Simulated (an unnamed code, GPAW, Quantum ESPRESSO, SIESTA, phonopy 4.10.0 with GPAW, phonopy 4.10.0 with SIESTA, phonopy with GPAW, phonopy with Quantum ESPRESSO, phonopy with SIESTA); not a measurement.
# Germanium (Fd-3m): frozen phonons in the unit cell, part 2 of 2

Is this structure of Germanium (Fd-3m) stable at the zone centre, and do the programs agree?

Quantum ESPRESSO 7.5; DFT PBE, scalar-relativistic, plane waves, PseudoDojo norm-conserving pseudopotentials (first level; the others are named where they enter).

So far, highest optical zone-centre mode (no LO-TO term) (cm⁻¹): step 5 (from forces to phonons, Quantum ESPRESSO PBE (own cell)) 272.

## (8) From forces to phonons, GPAW PBE (own cell)

Level of this step: DFT PBE, scalar-relativistic, plane waves, GPAW PAW setups (phonopy 4.10.0 with GPAW).

File phonons.py:

```python
import numpy as np
import phonopy

ph = phonopy.load('phonopy_disp.yaml', produce_fc=False, is_nac=False)
f = np.load('forces.npy')
ph.forces = f - f.mean(axis=1, keepdims=True)
ph.produce_force_constants()
ph.symmetrize_force_constants()
ph.run_qpoints([[0, 0, 0]])
print('THz', np.round(ph.qpoints.frequencies[0], 3))
ph.set_irreps([0, 0, 0], degeneracy_tolerance=0.05)
ph.show_irreps()
```

On the command line:

```bash
> python phonons.py
```

What it wrote:

```text
THz [-0.    -0.     0.     8.214  8.214  8.214]

-------------------------------
  Irreducible representations
-------------------------------
q-point: [0. 0. 0.]
Point group: m-3m
Point group at q-point: m-3m

Original rotation matrices:

     1         2         3         4         5         6
 --------  --------  --------  --------  --------  --------
  1  0  0   1  1  1   0  1  0   0  0 -1   0  0  1  -1  0  0
  0  1  0   0  0 -1   1  0  0   1  1  1  -1 -1 -1   0 -1  0
  0  0  1  -1  0  0  -1 -1 -1   0 -1  0   1  0  0   1  1  1

     7         8         9        10        11        12
 --------  --------  --------  --------  --------  --------
 -1 -1 -1   0 -1  0   0  0  1  -1  0  0  -1 -1 -1   0 -1  0
  0  0  1  -1  0  0   0  1  0   0  0 -1   1  0  0   1  1  1
  0  1  0   0  0 -1  -1 -1 -1   0 -1  0   0  0  1  -1  0  0

    13        14        15        16        17        18
 --------  --------  --------  --------  --------  --------
  1  0  0   1  1  1   0  1  0   0  0 -1  -1 -1 -1   0 -1  0
 -1 -1 -1   0 -1  0   0  0  1  -1  0  0   0  1  0   0  0 -1
  0  1  0   0  0 -1   1  0  0   1  1  1   1  0  0   1  1  1

    19        20        21        22        23        24
 --------  --------  --------  --------  --------  --------
  0  0  1  -1  0  0   0  1  0   0  0 -1   1  0  0   1  1  1
  1  0  0   1  1  1  -1 -1 -1   0 -1  0   0  0  1  -1  0  0
  0  1  0   0  0 -1   0  0  1  -1  0  0  -1 -1 -1   0 -1  0

    25        26        27        28        29        30
 --------  --------  --------  --------  --------  --------
 -1  0  0  -1 -1 -1   0 -1  0   0  0  1   0  0 -1   1  0  0
  0 -1  0   0  0  1  -1  0  0  -1 -1 -1   1  1  1   0  1  0
  0  0 -1   1  0  0   1  1  1   0  1  0  -1  0  0  -1 -1 -1

    31        32        33        34        35        36
 --------  --------  --------  --------  --------  --------
  1  1  1   0  1  0   0  0 -1   1  0  0   1  1  1   0  1  0
[...]
37        38        39        40        41        42
 --------  --------  --------  --------  --------  --------
[...]
43        44        45        46        47        48
 --------  --------  --------  --------  --------  --------
[...]
Transformation matrix:

-0.500  0.000 -0.500
 0.000  0.500  0.500
 0.500  0.500  0.000

Rotation matrices after transformation matrix:

     E        C4       C4^2       C4       C4^2       C2
 --------  --------  --------  --------  --------  --------
[...]
C4^2       C2        C3        C2        C3        C4
 --------  --------  --------  --------  --------  --------
[...]
C3        C2        C3        C4        C3        C4
 --------  --------  --------  --------  --------  --------
[...]
C3        C2        C3        C2        C3        C4
 --------  --------  --------  --------  --------  --------
[...]
i        S4        sgh       S4        sgh       sgd
 --------  --------  --------  --------  --------  --------
[...]
sgh       sgd       S6        sgd       S6        S4
 --------  --------  --------  --------  --------  --------
[...]
0 -1  0  -1  0  0  -1  0  0   0  1  0   1  0  0   0 -1  0
  0  0  1   0  0  1   0 -1  0  -1  0  0   0  1  0   1  0  0

    S6        sgd       S6        S4        S6        S4
 --------  --------  --------  --------  --------  --------
  0  0  1   0  0  1   0  0  1   0  0  1   0 -1  0  -1  0  0
 -1  0  0   0  1  0   1  0  0   0 -1  0   0  0 -1   0  0 -1
  0  1  0   1  0  0   0 -1  0  -1  0  0  -1  0  0   0  1  0

    S6        sgd       S6        sgd       S6        S4
 --------  --------  --------  --------  --------  --------
  0  1  0   1  0  0   0  1  0   1  0  0   0 -1  0  -1  0  0
  0  0 -1   0  0 -1   0  0  1   0  0  1   0  0  1   0  0  1
  1  0  0   0 -1  0  -1  0  0   0  1  0   1  0  0   0 -1  0

Character table:

  1 (  -0.000): T1u
    ( 3,   0.0) ( 1,   0.0) ( 1, 180.0) ( 1,   0.0) ( 1, 180.0) ( 1, 180.0)
    ( 1, 180.0) ( 1, 180.0) ( 0,   0.0) ( 1, 180.0) ( 0,   0.0) ( 1,   0.0)
    ( 0,   0.0) ( 1, 180.0) ( 0,   0.0) ( 1,   0.0) ( 0,   0.0) ( 1,   0.0)
    ( 0,   0.0) ( 1, 180.0) ( 0,   0.0) ( 1, 180.0) ( 0,   0.0) ( 1,   0.0)
    ( 3, 180.0) ( 1, 180.0) ( 1,   0.0) ( 1, 180.0) ( 1,   0.0) ( 1,   0.0)
    ( 1,   0.0) ( 1,   0.0) ( 0,   0.0) ( 1,   0.0) ( 0,   0.0) ( 1, 180.0)
    ( 0,   0.0) ( 1,   0.0) ( 0,   0.0) ( 1, 180.0) ( 0,   0.0) ( 1, 180.0)
    ( 0,   0.0) ( 1,   0.0) ( 0,   0.0) ( 1,   0.0) ( 0,   0.0) ( 1, 180.0)

  4 (   8.214): T2g
    ( 3,   0.0) ( 1, 180.0) ( 1, 180.0) ( 1, 180.0) ( 1, 180.0) ( 1,   0.0)
    ( 1, 180.0) ( 1,   0.0) ( 0,   0.0) ( 1,   0.0) ( 0,   0.0) ( 1, 180.0)
    ( 0,   0.0) ( 1,   0.0) ( 0,   0.0) ( 1, 180.0) ( 0,   0.0) ( 1, 180.0)
    ( 0,   0.0) ( 1,   0.0) ( 0,   0.0) ( 1,   0.0) ( 0,   0.0) ( 1, 180.0)
    ( 3,   0.0) ( 1, 180.0) ( 1, 180.0) ( 1, 180.0) ( 1, 180.0) ( 1,   0.0)
    ( 1, 180.0) ( 1,   0.0) ( 0,   0.0) ( 1,   0.0) ( 0,   0.0) ( 1, 180.0)
    ( 0,   0.0) ( 1,   0.0) ( 0,   0.0) ( 1, 180.0) ( 0,   0.0) ( 1, 180.0)
    ( 0,   0.0) ( 1,   0.0) ( 0,   0.0) ( 1,   0.0) ( 0,   0.0) ( 1, 180.0)
```

Numbers from this step:

- highest optical zone-centre mode (no LO-TO term): 274 cm⁻¹
- lowest optical zone-centre mode: 274 cm⁻¹

No LO-TO term; unit eigenvectors of the mass-weighted matrix. Modes at Γ:

| mode | frequency (cm⁻¹) | symmetry |
| --- | --- | --- |
| 1 | 0.0 | T1u |
| 2 | 0.0 | T1u |
| 3 | 0.0 | T1u |
| 4 | 274.0 | T2g |
| 5 | 274.0 | T2g |
| 6 | 274.0 | T2g |

The highest optical mode goes from 272.2 cm⁻¹ in the first level to 274.0 cm⁻¹, in a cell 0.1 % larger.

## (9) The two compared: Quantum ESPRESSO PBE PseudoDojo 70 (own cell) and GPAW PBE 600 (own cell)

Modes are matched by rank at each shared wavevector, so modes of unlike symmetry can be paired where their order differs.

Worked out from the results:

| Item | Value |
| --- | --- |
| root-mean-square difference | 1.83 cm⁻¹ |
| largest difference | 1.83 cm⁻¹ |

Mode numbers are those of the first run; the acoustic modes at Γ are left out. Frequencies side by side, by row:

| q (reciprocal lattice) | mode | Quantum ESPRESSO PBE PseudoDojo 70 (own cell) (cm⁻¹) | GPAW PBE 600 (own cell) (cm⁻¹) |
| --- | --- | --- | --- |
| 0 0 0 | 4 | 272.2 | 274 |
| 0 0 0 | 5 | 272.2 | 274 |
| 0 0 0 | 6 | 272.2 | 274 |

The largest difference on the solved modes is 1.83 cm⁻¹, 0.67 % of the first level's highest frequency.

## (10) The level's own cell, SIESTA PBE TZP

A level has its own equilibrium cell, which is sought here; levels that aren't relaxed below take the first one's cell. Strictly confined atomic orbitals (TZP) keep the basis small; forces then carry an error of the basis and a ripple from the real-space grid.

This step: DFT PBE, numerical atomic orbitals (TZP), PseudoDojo norm-conserving pseudopotentials converted to PSML (SIESTA 5.4.2).

File relax.py:

```python
import os
import numpy as np
from ase.io import read, write
from ase.units import Rydberg
from ase.calculators.siesta import Siesta
from ase.calculators.siesta.parameters import Species
from ase.constraints import FixSymmetry
from ase.optimize import BFGS
from ase.filters import FrechetCellFilter

def calculator(label):
    return Siesta(label='siesta', directory=label, command='mpirun -n 4 siesta < PREFIX.fdf > PREFIX.out', xc='PBE', basis_set='TZP',
                  energy_shift=0.01 * Rydberg, mesh_cutoff=800 * Rydberg, spin='non-polarized', pseudo_path=os.path.abspath('pseudo'), symlink_pseudos=True,
                  species=[Species(symbol=e, basis_set='TZP', pseudopotential=e + '.psml') for e in ['Ge']],
                  fdf_arguments={'kgrid.MonkhorstPack': ['12 0 0 0.0', '0 12 0 0.0', '0 0 12 0.0'], 'SCF.DM.Tolerance': 1e-6, 'MaxSCFIterations': 200, 'SCF.MustConverge': True,
                                 'ElectronicTemperature': '0.1 eV', 'SCF.Mixer.Weight': 0.2, 'SCF.Mixer.History': 8, 'Diag.ParallelOverK': True,
                                 'Grid.CellSampling': ['0.5 0.5 0.0', '0.5 0.0 0.5', '0.0 0.5 0.5']})

atoms = read('POSCAR')
atoms.set_constraint(FixSymmetry(atoms, symprec=1e-3))
atoms.calc = calculator('relax')
opt = BFGS(FrechetCellFilter(atoms), trajectory='relax.traj')
if not opt.run(fmax=0.002, steps=80):
    raise RuntimeError('relaxation not converged')
print('cell', atoms.cell.cellpar().round(4), 'volume per atom', round(atoms.get_volume() / len(atoms), 4))
```

File POSCAR:

```
Ge
 1.0000000000000000
    -2.8824860000000005    0.0000000000000000    2.8824860000000001
     0.0000000000000000    2.8824860000000005    2.8824860000000005
    -2.8824860000000005    2.8824860000000001    0.0000000000000000
 Ge 
   2
Direct
  0.5000000000000000  0.4999999999999999  0.5000000000000000
  0.2500000000000000  0.2499999999999999  0.2500000000000000
```

On the command line:

```bash
> python relax.py
```

What it wrote:

```text
[clock times left out]
Step          Energy          fmax
BFGS:    0    -4858.960531        0.032268
BFGS:    1    -4858.960573        0.025306
BFGS:    2    -4858.960621        0.006243
BFGS:    3    -4858.960624        0.000175
cell [ 4.0728  4.0728  4.0728 60.     60.     60.    ] volume per atom 23.885
```

No atom moved by 0.005 Å in the relaxation.

Worked out from the results:

| Property | Result |
| --- | --- |
| volume per atom | 23.89 Å³ |

Its volume is 0.3 % below that of the first level.

## (11) Displaced cells, SIESTA PBE TZP (own cell)

File forces.py:

```python
import os
import numpy as np
from ase.io import read, write
from ase.units import Rydberg
from ase.calculators.siesta import Siesta
from ase.calculators.siesta.parameters import Species
from glob import glob

def calculator(label):
    return Siesta(label='siesta', directory=label, command='mpirun -n 4 siesta < PREFIX.fdf > PREFIX.out', xc='PBE', basis_set='TZP',
                  energy_shift=0.01 * Rydberg, mesh_cutoff=800 * Rydberg, spin='non-polarized', pseudo_path=os.path.abspath('pseudo'), symlink_pseudos=True,
                  species=[Species(symbol=e, basis_set='TZP', pseudopotential=e + '.psml') for e in ['Ge']],
                  fdf_arguments={'kgrid.MonkhorstPack': ['12 0 0 0.0', '0 12 0 0.0', '0 0 12 0.0'], 'SCF.DM.Tolerance': 1e-6, 'MaxSCFIterations': 200, 'SCF.MustConverge': True,
                                 'ElectronicTemperature': '0.1 eV', 'SCF.Mixer.Weight': 0.2, 'SCF.Mixer.History': 8, 'Diag.ParallelOverK': True,
                                 'Grid.CellSampling': ['0.5 0.5 0.0', '0.5 0.0 0.5', '0.0 0.5 0.5']})

forces = []
for name in sorted(glob('POSCAR-*')):
    atoms = read(name, format='vasp')
    atoms.calc = calculator(name.replace('POSCAR', 'disp'))
    forces.append(atoms.get_forces())
    print(name, 'energy', round(atoms.get_potential_energy(), 6), 'eV  largest force', round(float(abs(forces[-1]).max()), 5), 'eV/A', flush=True)
np.save('forces.npy', np.array(forces))
```

File POSCAR:

```
Ge
 1.0000000000000000
    -2.8798856999999995    0.0000000000000000    2.8798856999999987
     0.0000000000000000    2.8798856999999987    2.8798856999999995
    -2.8798857000000000    2.8798856999999982    0.0000000000000000
 Ge 
   2
Direct
  0.5000000000000000  0.4999999999999999  0.5000000000000000
  0.2500000000000000  0.2499999999999999  0.2500000000000000
```

File displace.py:

```python
import phonopy
from phonopy.interface.calculator import read_crystal_structure, write_supercells_with_displacements

cell, info = read_crystal_structure('POSCAR', interface_mode='vasp')
ph = phonopy.Phonopy(cell, supercell_matrix=[1, 1, 1], primitive_matrix='P')
ph.generate_displacements(distance=0.02)
write_supercells_with_displacements('vasp', ph.supercell, ph.supercells_with_displacements)
ph.save('phonopy_disp.yaml')
print(len(ph.supercells_with_displacements), 'displaced supercells of', len(ph.supercell), 'atoms')
```

On the command line:

```bash
> python displace.py
> python forces.py
```

What it wrote:

```text
POSCAR-001 energy -4858.955333 eV  largest force 0.14257 eV/A
```

Numbers from this step:

| Property | Result |
| --- | --- |
| net force left over, by displaced cell | 3.20e-4 eV/Å |

The largest force component is 0.14 eV/Å.

## (12) Force constants by phonopy, SIESTA PBE TZP (own cell)

phonons.py is that of step 8.

On the command line:

```bash
> python phonons.py
```

What it wrote:

```text
THz [-0.    -0.     0.     8.236  8.236  8.236]

-------------------------------
  Irreducible representations
-------------------------------
q-point: [0. 0. 0.]
Point group: m-3m
Point group at q-point: m-3m

Original rotation matrices:

     1         2         3         4         5         6
 --------  --------  --------  --------  --------  --------
  1  0  0   1  1  1   0  1  0   0  0 -1   0  0  1  -1  0  0
  0  1  0   0  0 -1   1  0  0   1  1  1  -1 -1 -1   0 -1  0
  0  0  1  -1  0  0  -1 -1 -1   0 -1  0   1  0  0   1  1  1

     7         8         9        10        11        12
 --------  --------  --------  --------  --------  --------
[...]
13        14        15        16        17        18
 --------  --------  --------  --------  --------  --------
[...]
37        38        39        40        41        42
[...]
43        44        45        46        47        48
[...]
Transformation matrix:

-0.500  0.000 -0.500
 0.000  0.500  0.500
 0.500  0.500  0.000

[...]
C4^2       C2        C3        C2        C3        C4
[...]
C3        C2        C3        C4        C3        C4
[...]
C3        C2        C3        C2        C3        C4
[...]
i        S4        sgh       S4        sgh       sgd
[...]
sgh       sgd       S6        sgd       S6        S4
[...]
S6        sgd       S6        S4        S6        S4
 --------  --------  --------  --------  --------  --------
[...]
S6        sgd       S6        sgd       S6        S4
 --------  --------  --------  --------  --------  --------
[...]
0  0 -1   0  0 -1   0  0  1   0  0  1   0  0  1   0  0  1
  1  0  0   0 -1  0  -1  0  0   0  1  0   1  0  0   0 -1  0

Character table:

  1 (  -0.000): T1u
    ( 3,   0.0) ( 1,   0.0) ( 1, 180.0) ( 1,   0.0) ( 1, 180.0) ( 1, 180.0)
    ( 1, 180.0) ( 1, 180.0) ( 0,   0.0) ( 1, 180.0) ( 0,   0.0) ( 1,   0.0)
    ( 0,   0.0) ( 1, 180.0) ( 0,   0.0) ( 1,   0.0) ( 0,   0.0) ( 1,   0.0)
[...]
4 (   8.236): T2g
[...]
( 0,   0.0) ( 1,   0.0) ( 0,   0.0) ( 1, 180.0) ( 0,   0.0) ( 1, 180.0)
    ( 0,   0.0) ( 1,   0.0) ( 0,   0.0) ( 1,   0.0) ( 0,   0.0) ( 1, 180.0)
```

Worked out from the results:

```yaml
highest_optical_zone_centre_mode_no_lo_to_term: 274.7 cm⁻¹
lowest_optical_zone_centre_mode: 274.7 cm⁻¹
```

No LO-TO term; unit eigenvectors of the mass-weighted matrix. Modes at Γ:

| mode | frequency (cm⁻¹) | symmetry |
| --- | --- | --- |
| 1 | 0.0 | T1u |
| 2 | 0.0 | T1u |
| 3 | 0.0 | T1u |
| 4 | 274.7 | T2g |
| 5 | 274.7 | T2g |
| 6 | 274.7 | T2g |

The highest optical mode goes from 272.2 cm⁻¹ in the first level to 274.7 cm⁻¹, in a cell 0.3 % smaller, which alone would push it that way.

## (13) Side by side: Quantum ESPRESSO PBE PseudoDojo 70 (own cell) and SIESTA PBE TZP (own cell)

Modes are paired by rank here, not by symmetry.

Worked out from the results:

* root-mean-square difference: 2.55 cm⁻¹
* largest difference: 2.55 cm⁻¹

Mode numbers are those of the first run; the acoustic modes at Γ are left out. Frequencies side by side, by row:

| q (reciprocal lattice) | mode | Quantum ESPRESSO PBE PseudoDojo 70 (own cell) (cm⁻¹) | SIESTA PBE TZP (own cell) (cm⁻¹) |
| --- | --- | --- | --- |
| 0 0 0 | 4 | 272.2 | 274.7 |
| 0 0 0 | 5 | 272.2 | 274.7 |
| 0 0 0 | 6 | 272.2 | 274.7 |

The largest difference on the solved modes is 2.5 cm⁻¹, 0.94 % of the first level's highest frequency.

## (14) The ladder

Results are set side by side.

Optical modes at the zone centre, no LO-TO term. Levels:

| level | volume (Å³/atom) | highest (cm⁻¹) | median (cm⁻¹) | lowest optical (cm⁻¹) | imaginary modes |
| --- | --- | --- | --- | --- | --- |
| Quantum ESPRESSO PBE PseudoDojo 70 (own cell) | 23.95 | 272.2 | 272.2 | 272.2 | 0 |
| GPAW PBE 600 (own cell) | 23.98 | 274 | 274 | 274 | 0 |
| SIESTA PBE TZP (own cell) | 23.89 | 274.7 | 274.7 | 274.7 | 0 |

The highest mode spans 272.2 to 274.7 cm⁻¹ over the rows.

## (15) What came out

```
space group after relaxation                                                   : Fd-3m
highest and lowest optical mode, Quantum ESPRESSO PBE PseudoDojo 70 (own cell) : 272 and 272 cm⁻¹
highest and lowest optical mode, GPAW PBE 600 (own cell)                       : 274 and 274 cm⁻¹
highest and lowest optical mode, SIESTA PBE TZP (own cell)                     : 275 and 275 cm⁻¹
highest optical zone-centre mode (no LO-TO term) (first level)                 : 272.2 cm⁻¹
```

What this shows: With Quantum ESPRESSO PBE the optical modes of Germanium at the zone centre lie at 272 cm⁻¹, so it is stable at Γ. Each in its own relaxed cell, GPAW PBE 600 misses Quantum ESPRESSO PBE PseudoDojo 70 by 0.67 %, and SIESTA PBE TZP, the farthest, misses it by 0.94 % of its highest frequency (root mean square). GPAW PBE 600 (own cell) and SIESTA PBE TZP (own cell) stand 0.26 % apart by the same measure, nearer to each other than either is to the first. The levels ran on unlike k meshes (12×12×12 and 14×14×14), which enters the differences in a metal. Where modes are paired by rank, a crossing of modes can hide larger changes than these shares show. No row of the table has an imaginary mode at the zone centre; other wavevectors were not solved. These are harmonic frequencies at zero temperature: anharmonic shifts and linewidths and thermal expansion are left out. In a metal the frequencies hang on the k mesh and the smearing, most of all near Kohn anomalies. The electrons are smeared by 0.1 eV in the forces, which acts like an electron temperature; in a metal or semimetal, modes can move by several per cent with it and with the k mesh.

[Host names and launcher messages were left out of these logs when they were recorded.]

[Logs are printed without paths, hosts, clocks, repeated set-up lines and the standing remarks that a program may print on its own settings, such as how far it seeks lower states.]

[Hosts, paths, dates, database ids (printed as entryN), source tags and the programs' standing remarks are cut or masked in the printed files.]
